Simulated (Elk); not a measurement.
## Does EuAl2Si2 carry moments in Elk?

Aim: find out whether EuAl2Si2 carries moments when they start parallel, and what they gain.

Main program and level: Elk 11.2.3 (patched build); PBE; all-electron APW+lo, Dirac cores, scalar-relativistic bands.

This is a report of a sequence of runs, with most program output left out.

## (1) Set-up

Symmetry: P-3m1, No. 164, trigonal system. The conventional cell has a = 4.181 Å, b = 4.181 Å, c = 7.259 Å, α = 90.00°, β = 90.00°, γ = 120.00°. Nearest to Eu lie 6 Si at 3.07 Å. Nearest to Al lie 4 Si at 2.54 to 2.67 Å. Nearest to Si lie 4 Al at 2.54 to 2.67 Å and 3 Eu at 3.07 Å. Farther neighbours are not listed.

As a file:

```cif
data_structure
_symmetry_space_group_name_H-M 'P-3m1'
_symmetry_Int_Tables_number 164
_cell_length_a 4.1810
_cell_length_b 4.1810
_cell_length_c 7.2590
_cell_angle_alpha 90.000
_cell_angle_beta 90.000
_cell_angle_gamma 120.000
_cell_volume 109.89
loop_
_atom_site_label
_atom_site_type_symbol
_atom_site_symmetry_multiplicity
_atom_site_Wyckoff_symbol
_atom_site_fract_x
_atom_site_fract_y
_atom_site_fract_z
_atom_site_occupancy
Eu1 Eu 1 a 0.00000 0.00000 0.00000 1
Al1 Al 2 d 0.33333 0.66667 0.62980 1
Si1 Si 2 d 0.33333 0.66667 0.26170 1
```

## (2) Run 1 (ferro +)

Parallel moments need no larger cell; this start tests for a ferromagnetic state only.

The last three numbers of an atom's line are a seed field in its sphere. It points against the wanted moment and shrinks by the factor reducebf each loop.

elk.in

```
tasks
  0
  33
  73

xctype
  20

reducebf
  0.6

epsengy
  1e-05

maxscl
  100

rgkmax
  7.0

nempty
  12

swidth
  0.003

lmaxi
  3

spinpol
  .true.

sppath
  './'

avec
  7.90094492706 0.00000000000 0.00000000000
  -3.95047246353 6.84241902069 0.00000000000
  0.00000000000 0.00000000000 13.71752193866

atoms
  3
  'Eu.in'
  1
  0.0000000000 0.0000000000 0.0000000000   0.000000 0.000000 -0.500000
  'Al.in'
  2
  0.3333333333 0.6666666667 0.6298000000   0.000000 0.000000 0.000000
  0.6666666667 0.3333333333 0.3702000000   0.000000 0.000000 0.000000
  'Si.in'
  2
  0.3333333333 0.6666666667 0.2617000000   0.000000 0.000000 0.000000
  0.6666666667 0.3333333333 0.7383000000   0.000000 0.000000 0.000000

ngridk
  8 8 4

plot3d
  0 0 0
  1 0 0
  0 1 0
  0 0 1
  21 21 37
```

Run with:

```bash
$ OMP_NUM_THREADS=4 elk
```

It took 7.7 min on 4 threads of Arm Neoverse N1, shared host; peak memory 0.51 GiB.

Spin moment in the muffin-tin sphere by atom:

| atom | spin moment in the muffin-tin sphere (μB) |
| --- | --- |
| Eu1 | 6.76 |
| Al2 | -0.01 |
| Al3 | -0.01 |
| Si4 | -0.03 |
| Si5 | -0.03 |

This step gave:

* density of states at the Fermi level: 1.870 states/eV/cell
* moment between the spheres: 0.2001 μB
* magnetization: 6.884 μB
* final state: ferromagnetic

After 25 cycles the largest moment stands at 6.76 μB.

## (3) Start 2: no spin polarisation

A run without seeds gives the energy of the state without moments.

Edit elk.in of step 2 so:

```diff
@@ -2,4 +2,2 @@
   0
-  33
-  73
 
@@ -7,5 +5,2 @@
   20
-
-reducebf
-  0.6
 
@@ -29,5 +24,2 @@
 
-spinpol
-  .true.
-
 sppath
@@ -44,3 +36,3 @@
   1
-  0.0000000000 0.0000000000 0.0000000000   0.000000 0.000000 -0.500000
+  0.0000000000 0.0000000000 0.0000000000   0.000000 0.000000 0.000000
   'Al.in'
@@ -56,8 +48 @@
   8 8 4
-
-plot3d
-  0 0 0
-  1 0 0
-  0 1 0
-  0 0 1
-  21 21 37
```

Run with:

```bash
$ OMP_NUM_THREADS=4 elk
```

Elapsed: 80 s, on 4 threads; peak memory 0.21 GiB.

Read from the output:

```
density of states at the Fermi level : 37.49 states/eV/cell
final state                          : non-magnetic (no spin polarisation)
```

It lies 6700 meV a seeded atom over the first start.

## (4) The states side by side

These are free energies at a smearing of 0.0816 eV, so its entropy term is in the differences. They are divided by the number of seeded atoms, so that cells of unlike size compare.

Orders:

| start | final state | typed order kept | energy over the lowest (meV a seeded atom) | largest sphere moment (μB) | net moment (μB a primitive cell) | DOS at the Fermi level (states/eV a primitive cell) | mesh matched | CPU time (s) |
| --- | --- | --- | --- | --- | --- | --- | --- | --- |
| ferro + | ferromagnetic | yes | 0 | 6.763 | 6.884 | 1.87 | yes | 1776 |
| no spin polarisation | non-magnetic | - | 6700 | 0 | 0 | 37.49 | yes | 292.2 |

## (5) Spin–orbit coupling

Orbital moments arise only with spin–orbit coupling, and measured moments hold them.

The run goes on from the saved lowest state, with the moments along the z axis of the cell.

Edit elk.in of step 3 so:

```diff
@@ -1,3 +1,4 @@
 tasks
-  0
+  1
+  15
 
@@ -5,2 +6,5 @@
   20
+
+reducebf
+  0.6
 
@@ -24,2 +28,11 @@
 
+spinpol
+  .true.
+
+spinorb
+  .true.
+
+cmagz
+  .true.
+
 sppath
@@ -36,3 +49,3 @@
   1
-  0.0000000000 0.0000000000 0.0000000000   0.000000 0.000000 0.000000
+  0.0000000000 0.0000000000 0.0000000000   0.000000 0.000000 -0.000500
   'Al.in'
```

Run with:

```bash
$ OMP_NUM_THREADS=4 elk
```

Wall time 9.3 min (4 threads); peak memory 0.49 GiB; 36 min of CPU time.

Spin moment in the muffin-tin sphere by atom:

| atom | spin moment in the muffin-tin sphere (μB) |
| --- | --- |
| Eu1 | 6.71 |
| Al2 | -0.01 |
| Al3 | -0.01 |
| Si4 | -0.03 |
| Si5 | -0.03 |

Numbers from this step:

| Quantity | Value |
| --- | --- |
| density of states at the Fermi level | 2.081 states/eV/cell |
| moment between the spheres | 0.1927 μB |
| magnetization | 6.830 μB |
| final state | ferromagnetic |

Orbital moment <L> in the sphere by atom:

| atom | x (μB) | y (μB) | z (μB) | size |
| --- | --- | --- | --- | --- |
| Eu1 | 0.000 | 0.000 | -0.316 | 0.316 |
| Al2 | 0.000 | 0.000 | 0.000 | 0.000 |
| Al3 | 0.000 | 0.000 | 0.000 | 0.000 |
| Si4 | 0.000 | 0.000 | 0.001 | 0.001 |
| Si5 | 0.000 | 0.000 | 0.001 | 0.001 |

## (6) Outcome

```yaml
lower_run: with moments
largest_site_moment: 6.76 μB
energy_gained_by_spin_polarisation: 6700 meV a seeded atom
with_spin_orbit_coupling_largest_spin_moment_and_its_orbital_moment: 6.71 and -0.316 μB
```

In words: The crystal holds moments, up to 6.76 μB, and gains 6700 meV a seeded atom by them. The shell is near half filling, so the orbital moment is small beside the spin. A half-filled f shell should have none: without a U, f states near the Fermi level give this artefact. No antiferromagnetic order was tried, so the session says nothing on how the moments order. The f shell is half filled, so the spin-only picture is fair. Without a U the functional spreads the 4f electrons too much, so the state and its energies are unreliable.

[Logs and program files are shortened in this print: banners, set-up blocks, solver, clock and traceback lines can be left out without a mark of their own.]

[Logs are printed without paths, hosts, clocks, repeated set-up lines and the standing remarks that a program may print on its own settings, such as how far it seeks lower states.]

[Hosts, paths, dates, database ids (printed as entryN), source tags and the programs' standing remarks are cut or masked in the printed files.]

[Where a cell is said to come from a database of computed structures, the database is the Materials Project.]
